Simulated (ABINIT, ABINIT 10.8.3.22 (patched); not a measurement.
**How slowly RPA converges: AlP (F-43m)**

Wanted: RPA correlation energy of AlP (F-43m), with cost.

Main program and level: ABINIT 10.8.3.22 (patched build); PBE and many-body steps on it, plane waves.

The database entry behind the starting cell differs from later determinations by our own check (0.1 to 0.3 % short, probably kX units), so it need not match the best structure at ambient conditions.

## (1) The structure

The structure is cubic, space group F-43m (No. 216). Conventional cell: a = 5.451 Å, b = 5.451 Å, c = 5.451 Å, α = 90.00°, β = 90.00°, γ = 90.00°. Nearest to Al lie 4 P at 2.36 Å. Nearest to P lie 4 Al at 2.36 Å. Farther neighbours are not listed.

Coordinates:

```cif
data_structure
_symmetry_space_group_name_H-M 'P 1'
_symmetry_Int_Tables_number 1
_cell_length_a 3.8544
_cell_length_b 3.8544
_cell_length_c 3.8544
_cell_angle_alpha 60.000
_cell_angle_beta 60.000
_cell_angle_gamma 60.000
_cell_volume 40.49
loop_
_atom_site_label
_atom_site_type_symbol
_atom_site_fract_x
_atom_site_fract_y
_atom_site_fract_z
_atom_site_occupancy
Al1 Al 0.00000 0.00000 0.00000 1
P2 P 0.25000 0.25000 0.25000 1
```

The cell and positions come from the Crystallography Open Database and are kept as given unless a step says otherwise.

## (2) Empty states on the mesh, 4×4×4 mesh, 403 bands

This step: ABINIT 10.8.3.22 (patched build); DFT, PBE, plane waves, norm-conserving pseudopotentials.

The sums over transitions need many empty states on a uniform mesh; this step solves for them.

run.abi

```
acell 3*1.0 Angstrom
rprim 
  -0.000000000000 2.725500000000 2.725500000000
  2.725500000000 -0.000000000000 2.725500000000
  2.725500000000 2.725500000000 -0.000000000000
ntypat 2
znucl 13 15
natom 2
typat 1 2
xred 
  0.000000000000 0.000000000000 0.000000000000
  0.250000000000 0.250000000000 0.250000000000
pp_dirpath "pseudos"
pseudos "Al.upf, P.upf"
ecut 18
ngkpt 4 4 4
nshiftk 1
shiftk 0 0 0
kptopt 1
chksymbreak 0
iscf -2
irdden 1
istwfk *1
nband 403
nbdbuf 36
tolwfr 1e-09
nstep 60
prtvol 0
indata_prefix "in"
outdata_prefix "out"
tmpdata_prefix "tmp"
```

The run is started by

```bash
> abinit run.abi > log
```

Numbers of over 12 decimals in the logs are rounded to 6 here.

Output:

```text
.Version 10.8.3.22 of ABINIT. v10.8.2 released Aug 2026.

 Symmetries : space group F-4 3 m (#216); Bravais cF (face-center cubic)
[... echo of the input left out ...]
== DATASET  1 ==================================================================
-   mpi_nproc: 1, omp_nthreads: -1 (-1 if OMP is not activated)

--- !DatasetInfo
iteration_state: {dtset: 1, }
dimensions: {natom: 2, nkpt: 8, mband: 403, nsppol: 1, nspinor: 1, nspden: 1, mpw: 1008, }
cutoff_energies: {ecut:  18.0, pawecutdg:  -1.0, }
electrons: {nelect:   8.00000000E+00, charge:   0.00000000E+00, occopt:   1.00000000E+00, tsmear:   1.00000000E-02, }

 Real(R)+Recip(G) space primitive vectors, cartesian coordinates (Bohr,Bohr^-1):
 R(1)=  0.0000000  5.1504486  5.1504486  G(1)= -0.0970789  0.0970789  0.0970789
 R(2)=  5.1504486  0.0000000  5.1504486  G(2)=  0.0970789 -0.0970789  0.0970789
 R(3)=  5.1504486  5.1504486  0.0000000  G(3)=  0.0970789  0.0970789 -0.0970789
 Unit cell volume ucvol=  2.7325314E+02 bohr^3
 Angles (23,13,12)=  6.00000000E+01  6.00000000E+01  6.00000000E+01 degrees

 getcut: wavevector=  0.0000  0.0000  0.0000  ngfft=  30  30  30
         ecut(hartree)=     18.000   => boxcut(ratio)=   2.15895

--- Pseudopotential description ------------------------------------------------
- Al Generated using ONCVPSP code by D. R. Hamann
- 13.00000   3.00000  171031                  znucl, zion, pspdat
12 -101130 2 -1 1876                          pspcod,pspxc,lmax,lloc,mmax
     nproj     2     2     2
  pspatm : epsatm=    4.08140545
         --- l  ekb(1:nproj) -->
             0    5.126667    0.728291
             1    7.287548    0.832437
             2   -2.770497   -0.637722
 pspatm: atomic psp has been read  and splines computed

- P Generated using ONCVPSP code by D. R. Hamann
- 15.00000   5.00000  171031                  znucl, zion, pspdat
12 -101130 2 -1 1298                          pspcod,pspxc,lmax,lloc,mmax
     nproj     2     2     2
  pspatm : epsatm=    8.05910421
         --- l  ekb(1:nproj) -->
[...]
pspatm: atomic psp has been read  and splines computed

--------------------------------------------------------------------------------

================================================================================
 prteigrs : about to open file out_EIG
 Non-SCF case, kpt    1 (  0.00000  0.00000  0.00000), residuals and eigenvalues=
  4.06E-11  3.66E-11  4.38E-11  5.69E-11  6.95E-11  2.48E-10  2.54E-10  4.09E-10
  1.49E-11  4.65E-10  1.46E-11  1.57E-10  1.50E-10  2.96E-10  6.70E-10  2.30E-11
  2.92E-11  2.70E-11  4.17E-11  4.65E-11  3.25E-11  7.02E-10  8.86E-10  2.70E-10
[...]
-2.8161E-01  1.4241E-01  1.4241E-01  1.4241E-01  2.6461E-01  3.1015E-01
  3.1015E-01  3.1015E-01  4.6655E-01  4.6655E-01  5.2201E-01  5.9398E-01
  5.9398E-01  5.9398E-01  7.4059E-01  1.0182E+00  1.0182E+00  1.0182E+00
[...]
9.4076E+00  9.4078E+00  9.4085E+00  9.4088E+00  9.4098E+00  9.4104E+00
  9.4109E+00  9.4110E+00  9.4114E+00  9.4850E+00  9.4890E+00  9.4935E+00
  9.4979E+00
 prteigrs : prtvol=0 or 1, do not print more k-points.

--- !ResultsGS
iteration_state: {dtset: 1, }
comment   : Summary of ground state results
lattice_vectors:
- [ -0.0000000,   5.1504486,   5.1504486, ]
- [  5.1504486,  -0.0000000,   5.1504486, ]
- [  5.1504486,   5.1504486,  -0.0000000, ]
lattice_lengths: [   7.28383,    7.28383,    7.28383, ]
lattice_angles: [ 60.000,  60.000,  60.000, ] # degrees, (23, 13, 12)
lattice_volume:   2.7325314E+02
convergence: {deltae:  0.000E+00, res2:  0.000E+00, residm:  9.990E-10, diffor:  0.000E+00, }
etotal    :  -9.28807401E+00
entropy   :   0.00000000E+00
fermie    :   1.42408811E-01
cartesian_stress_tensor: null
pressure_GPa: null
xred      :
- [  0.0000E+00,   0.0000E+00,   0.0000E+00, Al]
- [  2.5000E-01,   2.5000E-01,   2.5000E-01,  P]
cartesian_forces: null
force_length_stats: {min: null, max: null, mean: null, }

 Integrated electronic density in atomic spheres:
 ------------------------------------------------
 Atom  Sphere_radius  Integrated_density
[...]
================================================================================

 ----iterations are completed or convergence reached----

 Mean square residual over all n,k,spin=   27.761E-11; max=  99.903E-11
 reduced coordinates (array xred) for    2 atoms
[...]
0.250000000000      0.250000000000      0.250000000000

 cartesian coordinates (angstrom) at end:
    1      0.000000     0.000000     0.000000
    2      1.362750     1.362750     1.362750
 length scales=  1.889726125908  1.889726125908  1.889726125908 bohr
              =  1.000000000000  1.000000000000  1.000000000000 angstroms
 prteigrs : about to open file out_EIG
 Eigenvalues (hartree) for nkpt=   8  k points:
 kpt#   1, nband=403, wtk=  0.01563, kpt=  0.0000  0.0000  0.0000 (reduced coord)
[...]
9.24364    9.24364    9.24364    9.39998    9.40020    9.40746    9.40755    9.40785
   9.40854    9.40877    9.40981    9.41038    9.41091    9.41104    9.41141    9.48498
   9.48905    9.49350    9.49786
 prteigrs : prtvol=0 or 1, do not print more k-points.

== END DATASET(S) ==============================================================
================================================================================

 -outvars: echo values of variables after computation  --------
            nband         403
             nkpt           8
          spgroup         216
 [... the other variables as echoed above ...]

 Calculation completed.
```

Run time: 2.6 min. Hardware: 1 MPI rank of Intel Xeon 6975P-C (Granite Rapids), shared host; peak memory 0.11 GiB.

This step gave:

```
gap                                                           : 1.564 eV
k of the valence top                                          : 0, 0, 0
k of the conduction bottom                                    : 0.5, 0.5, 0
least direct gap                                              : 3.325 eV
k points computed                                             : 8
lowest point of the top converged band, above the valence top : 235.0601 eV
```

On this mesh the gap is 1.564 eV.

The density comes from a self-consistent run that is not shown.

## (3) RPA energy: 4×4×4 mesh, 63 bands, screening to 89.8 eV

The RPA dielectric matrix is built and inverted for each q.

This step: RPA screening on PBE, plane waves, norm-conserving pseudopotentials.

Changes to run.abi since step 2:

```diff
@@ -20,10 +20,15 @@
 chksymbreak 0
-iscf -2
-irdden 1
 istwfk *1
-nband 403
-nbdbuf 36
-tolwfr 1e-09
-nstep 60
-prtvol 0
+occopt 1
+irdwfk 1
+optdriver 3
+nband 63
+ecuteps 3.3
+inclvkb 2
+awtr 1
+symchi 1
+gwcalctyp 1
+nfreqre 0
+nfreqim 8
+gwrpacorr 1
 indata_prefix "in"
```

The run is started by

```bash
> abinit run.abi > log
```

Output:

```text
.Version 10.8.3.22 of ABINIT. v10.8.2 released Aug 2026.

 Symmetries : space group F-4 3 m (#216); Bravais cF (face-center cubic)
[... echo of the input left out ...]
== DATASET  1 ==================================================================
-   mpi_nproc: 1, omp_nthreads: -1 (-1 if OMP is not activated)

--- !DatasetInfo
iteration_state: {dtset: 1, }
dimensions: {natom: 2, nkpt: 8, mband: 63, nsppol: 1, nspinor: 1, nspden: 1, mpw: 1008, }
cutoff_energies: {ecut:  18.0, pawecutdg:  -1.0, }
electrons: {nelect:   8.00000000E+00, charge:   0.00000000E+00, occopt:   1.00000000E+00, tsmear:   1.00000000E-02, }

 SCREENING: Calculation of the susceptibility and dielectric matrices

 Based on a program developped by R.W. Godby, V. Olevano, G. Onida, and L. Reining.
 Incorporated in ABINIT by V. Olevano, G.-M. Rignanese, and M. Torrent.
.Using double precision arithmetic ; gwpc =  8

[... cell and pseudopotentials left out ...]
--------------------------------------------------------------------------------

 ==== K-mesh for the wavefunctions ====
 Number of points in the irreducible wedge :     8
[... list of points left out ...]
 Together with 24 symmetry operations and time-reversal symmetry
 yields    64 points in the full Brillouin Zone.

 ==== Q-mesh for the screening function ====
 Number of points in the irreducible wedge :     8
[... list of points left out ...]
 Together with 24 symmetry operations and time-reversal symmetry
 yields    64 points in the full Brillouin Zone.

 setmesh: FFT mesh size selected  =    20x   20x   20
          total number of points  =         8000

 vcoul_init : cutoff-mode = AUXILIARY_FUNCTION
 q-points for optical limit:   1
     1)      0.000010    0.000020    0.000030

- screening: taking advantage of time-reversal symmetry
- Maximum band index for partially occupied states nbvw = 4
- Remaining bands to be divided among processors   nbcw = 59
- Number of bands treated by each node ~59

 Number of electrons calculated from density =    8.0000; Expected =    8.0000
 average of density, n =  0.029277
 r_s =    2.0128
 omega_plasma =   16.5051 [eV]

 calculating chi0 at frequencies [eV] :
  1    0.000000E+00    0.000000E+00
  2    0.000000E+00    1.343289E+03
  3    0.000000E+00    2.404413E+02
[...]
8    0.000000E+00    3.079585E+00
  9    0.000000E+00    5.512287E-01

--------------------------------------------------------------------------------
  q-point number  1        q = ( 0.000000, 0.000000, 0.000000) [r.l.u.]
--------------------------------------------------------------------------------
[... chi0 elements left out ...]
  [... further frequencies ...]

 For q-point:  0.000010 0.000020 0.000030
  dielectric constant =  10.6951
  dielectric constant without local fields =  12.1739

  Average fulfillment of the sum rule on Im[epsilon] for q-point    1 :     82.43  [%]
[... wings left out ...]
  q-point number  2        q = ( 0.250000, 0.000000, 0.000000) [r.l.u.]
--------------------------------------------------------------------------------
[... chi0 elements left out ...]
  [... further frequencies ...]

  Average fulfillment of the sum rule on Im[epsilon] for q-point    2 :     88.69  [%]

 [... 6 further q-points ...]
```

It took 11 s on 1 MPI rank; peak memory 0.13 GiB.

This step gave:

```yaml
eps_infinity_with_local_fields_on_this_mesh_along_the_program_s_q_direction: 10.70
the_same_without_local_fields: 12.17
plasma_frequency: 16.51 eV
plane_waves_in_the_screening_matrix: 65
rpa_correlation_energy: -9.864 eV
```

Local fields lower ε∞ by 12 %. On a Γ-centred mesh this coarse the value itself is usually too large, while a short band sum pulls it down.

## (4) RPA energy: 4×4×4 mesh, 132 bands, screening to 149.7 eV

Changes to run.abi since step 3:

```diff
@@ -24,4 +24,4 @@
 optdriver 3
-nband 63
-ecuteps 3.3
+nband 132
+ecuteps 5.5
 inclvkb 2
```

The run is started by

```bash
> abinit run.abi > log
```

Output:

```text
.Version 10.8.3.22 of ABINIT. v10.8.2 released Aug 2026.

 Symmetries : space group F-4 3 m (#216); Bravais cF (face-center cubic)
[... echo of the input left out ...]
== DATASET  1 ==================================================================
-   mpi_nproc: 1, omp_nthreads: -1 (-1 if OMP is not activated)

--- !DatasetInfo
iteration_state: {dtset: 1, }
dimensions: {natom: 2, nkpt: 8, mband: 132, nsppol: 1, nspinor: 1, nspden: 1, mpw: 1008, }
cutoff_energies: {ecut:  18.0, pawecutdg:  -1.0, }
electrons: {nelect:   8.00000000E+00, charge:   0.00000000E+00, occopt:   1.00000000E+00, tsmear:   1.00000000E-02, }

 SCREENING: Calculation of the susceptibility and dielectric matrices

 Based on a program developped by R.W. Godby, V. Olevano, G. Onida, and L. Reining.
 Incorporated in ABINIT by V. Olevano, G.-M. Rignanese, and M. Torrent.
.Using double precision arithmetic ; gwpc =  8

[... cell and pseudopotentials left out ...]
--------------------------------------------------------------------------------

 ==== K-mesh for the wavefunctions ====
 Number of points in the irreducible wedge :     8
[...]
- Number of bands treated by each node ~128

 Number of electrons calculated from density =    8.0000; Expected =    8.0000
 average of density, n =  0.029277
 r_s =    2.0128
 omega_plasma =   16.5051 [eV]

 calculating chi0 at frequencies [eV] :
  1    0.000000E+00    0.000000E+00
  2    0.000000E+00    1.343289E+03
  3    0.000000E+00    2.404413E+02
[...]
8    0.000000E+00    3.079585E+00
  9    0.000000E+00    5.512287E-01

--------------------------------------------------------------------------------
  q-point number  1        q = ( 0.000000, 0.000000, 0.000000) [r.l.u.]
--------------------------------------------------------------------------------
[... chi0 elements left out ...]
  [... further frequencies ...]

 For q-point:  0.000010 0.000020 0.000030
  dielectric constant =  10.6885
  dielectric constant without local fields =  12.1746

  Average fulfillment of the sum rule on Im[epsilon] for q-point    1 :     90.93  [%]
[... wings left out ...]
  q-point number  2        q = ( 0.250000, 0.000000, 0.000000) [r.l.u.]
--------------------------------------------------------------------------------
[... chi0 elements left out ...]
  [... further frequencies ...]

  Average fulfillment of the sum rule on Im[epsilon] for q-point    2 :     92.73  [%]

 [... 6 further q-points ...]
```

The job ended after 49 s (1 MPI rank; peak memory 0.3 GiB).

Numbers from this step:

```yaml
eps_infinity_with_local_fields_on_this_mesh_along_the_program_s_q_direction: 10.69
the_same_without_local_fields: 12.17
plasma_frequency: 16.51 eV
plane_waves_in_the_screening_matrix: 169
rpa_correlation_energy: -11.19 eV
```

## (5) RPA energy: 4×4×4 mesh, 240 bands, screening to 225.9 eV

Changes to run.abi since step 4:

```diff
@@ -24,4 +24,4 @@
 optdriver 3
-nband 132
-ecuteps 5.5
+nband 240
+ecuteps 8.3
 inclvkb 2
```

The run is started by

```bash
> abinit run.abi > log
```

Output:

```text
.Version 10.8.3.22 of ABINIT. v10.8.2 released Aug 2026.

 Symmetries : space group F-4 3 m (#216); Bravais cF (face-center cubic)
[... echo of the input left out ...]
== DATASET  1 ==================================================================
-   mpi_nproc: 1, omp_nthreads: -1 (-1 if OMP is not activated)

--- !DatasetInfo
iteration_state: {dtset: 1, }
dimensions: {natom: 2, nkpt: 8, mband: 240, nsppol: 1, nspinor: 1, nspden: 1, mpw: 1008, }
cutoff_energies: {ecut:  18.0, pawecutdg:  -1.0, }
[...]
[... chi0 elements left out ...]
  [... further frequencies ...]

 For q-point:  0.000010 0.000020 0.000030
  dielectric constant =  10.6884
  dielectric constant without local fields =  12.1748

  Average fulfillment of the sum rule on Im[epsilon] for q-point    1 :     94.08  [%]
[... wings left out ...]
  q-point number  2        q = ( 0.250000, 0.000000, 0.000000) [r.l.u.]
--------------------------------------------------------------------------------
[... chi0 elements left out ...]
  [... further frequencies ...]

  Average fulfillment of the sum rule on Im[epsilon] for q-point    2 :     94.61  [%]

 [... 6 further q-points ...]
```

Wall time 2.6 min (1 MPI rank); peak memory 0.51 GiB.

This step gave:

```
ε∞ with local fields, on this mesh, along the program's q direction : 10.69
the same without local fields                                       : 12.17
plasma frequency                                                    : 16.51 eV
plane waves in the screening matrix                                 : 331
RPA correlation energy                                              : -11.65 eV
```

## (6) RPA energy: 4×4×4 mesh, 367 bands, screening to 299.3 eV

Changes to run.abi since step 5:

```diff
@@ -24,4 +24,4 @@
 optdriver 3
-nband 240
-ecuteps 8.3
+nband 367
+ecuteps 11
 inclvkb 2
```

The run is started by

```bash
> abinit run.abi > log
```

Output:

```text
.Version 10.8.3.22 of ABINIT. v10.8.2 released Aug 2026.

 Symmetries : space group F-4 3 m (#216); Bravais cF (face-center cubic)
[... echo of the input left out ...]
== DATASET  1 ==================================================================
-   mpi_nproc: 1, omp_nthreads: -1 (-1 if OMP is not activated)

--- !DatasetInfo
iteration_state: {dtset: 1, }
dimensions: {natom: 2, nkpt: 8, mband: 367, nsppol: 1, nspinor: 1, nspden: 1, mpw: 1008, }
cutoff_energies: {ecut:  18.0, pawecutdg:  -1.0, }
[...]
[... chi0 elements left out ...]
  [... further frequencies ...]

 For q-point:  0.000010 0.000020 0.000030
  dielectric constant =  10.6883
  dielectric constant without local fields =  12.1748

  Average fulfillment of the sum rule on Im[epsilon] for q-point    1 :     95.07  [%]
[... wings left out ...]
  q-point number  2        q = ( 0.250000, 0.000000, 0.000000) [r.l.u.]
--------------------------------------------------------------------------------
[... chi0 elements left out ...]
  [... further frequencies ...]

  Average fulfillment of the sum rule on Im[epsilon] for q-point    2 :     95.14  [%]

 [... 6 further q-points ...]
```

Wall time 19 min (1 MPI rank); peak memory 0.85 GiB.

This step gave:

```
ε∞ with local fields, on this mesh, along the program's q direction : 10.69
the same without local fields                                       : 12.17
plasma frequency                                                    : 16.51 eV
plane waves in the screening matrix                                 : 531
RPA correlation energy                                              : -11.82 eV
```

## (7) RPA energy: 4×4×4 mesh, 132 bands, screening to 136.1 eV, 4 frequencies

Changes to run.abi since step 6:

```diff
@@ -24,4 +24,4 @@
 optdriver 3
-nband 367
-ecuteps 11
+nband 132
+ecuteps 5
 inclvkb 2
@@ -31,3 +31,3 @@
 nfreqre 0
-nfreqim 8
+nfreqim 4
 gwrpacorr 1
```

The run is started by

```bash
> abinit run.abi > log
```

Output:

```text
.Version 10.8.3.22 of ABINIT. v10.8.2 released Aug 2026.

 Symmetries : space group F-4 3 m (#216); Bravais cF (face-center cubic)
[... echo of the input left out ...]
== DATASET  1 ==================================================================
-   mpi_nproc: 1, omp_nthreads: -1 (-1 if OMP is not activated)

--- !DatasetInfo
iteration_state: {dtset: 1, }
dimensions: {natom: 2, nkpt: 8, mband: 132, nsppol: 1, nspinor: 1, nspden: 1, mpw: 1008, }
cutoff_energies: {ecut:  18.0, pawecutdg:  -1.0, }
[...]
[... chi0 elements left out ...]
  [... further frequencies ...]

 For q-point:  0.000010 0.000020 0.000030
  dielectric constant =  10.6888
  dielectric constant without local fields =  12.1746

  Average fulfillment of the sum rule on Im[epsilon] for q-point    1 :     91.28  [%]
[... wings left out ...]
  q-point number  2        q = ( 0.250000, 0.000000, 0.000000) [r.l.u.]
--------------------------------------------------------------------------------
[... chi0 elements left out ...]
  [... further frequencies ...]

  Average fulfillment of the sum rule on Im[epsilon] for q-point    2 :     92.85  [%]

 [... 6 further q-points ...]
```

Run time: 25 s. Hardware: 1 MPI rank; peak memory 0.3 GiB.

Numbers from this step:

- ε∞ with local fields, on this mesh, along the program's q direction: 10.69
- the same without local fields: 12.17
- plasma frequency: 16.51 eV
- plane waves in the screening matrix: 137
- RPA correlation energy: -11.07 eV

## (8) The rungs together

Times are wall times on 1 MPI rank of Intel Xeon 6975P-C (Granite Rapids), shared host, good to a factor of about two.

```csv
bands,cutoff (eV),plane waves,frequencies,E_c (eV/atom),time
63,89.8,65,8,-4.932,11 s
132,149.7,169,8,-5.593,49 s
240,225.9,331,8,-5.824,2.6 min
367,299.3,531,8,-5.912,19 min
132,136.1,137,4,-5.535,25 s
```

## (9) Results

* 4×4×4 mesh, 63 bands, screening to 89.8 eV: -4.932 eV/atom
* 4×4×4 mesh, 132 bands, screening to 149.7 eV: -5.593 eV/atom
* 4×4×4 mesh, 240 bands, screening to 225.9 eV: -5.824 eV/atom
* 4×4×4 mesh, 367 bands, screening to 299.3 eV: -5.912 eV/atom
* limit by the two highest rungs: -6.08 eV/atom

In words: Rows off the diagonal of bands and cutoff are checks and stay out of the ladder. The energy is still falling: −0.087 eV/atom over the last rung. A line in cutoff^(−3/2) puts the limit near -6.08 eV/atom, 3 % beyond the top rung; the pair below gives -6.09, so the estimate is rough. The value holds the valence electrons of these pseudopotentials alone, on one mesh; differences between structures converge far faster than the total.

[Paths, hosts, dates, memory and timing lines, banners, echoed tables and standing remarks are left out of the program output.]

[Logs are printed without paths, hosts, clocks, repeated set-up lines and the standing remarks that a program may print on its own settings, such as how far it seeks lower states.]

[Runs of the session that timed out or met a known fault of the program may be left out.]

[Hosts, paths, dates, database ids (printed as entryN), source tags and the programs' standing remarks are cut or masked in the printed files.]

[G0W0 gaps are taken among the corrected bands and points alone; a level outside them can change the order at an edge.]

[Where the unnamed code stands beside ABINIT at settings called matched, ABINIT's density can come from a denser mesh and the files from another edition; pairs whose starting gaps differed by over 0.03 eV were left out, so agreement reads better than it is.]
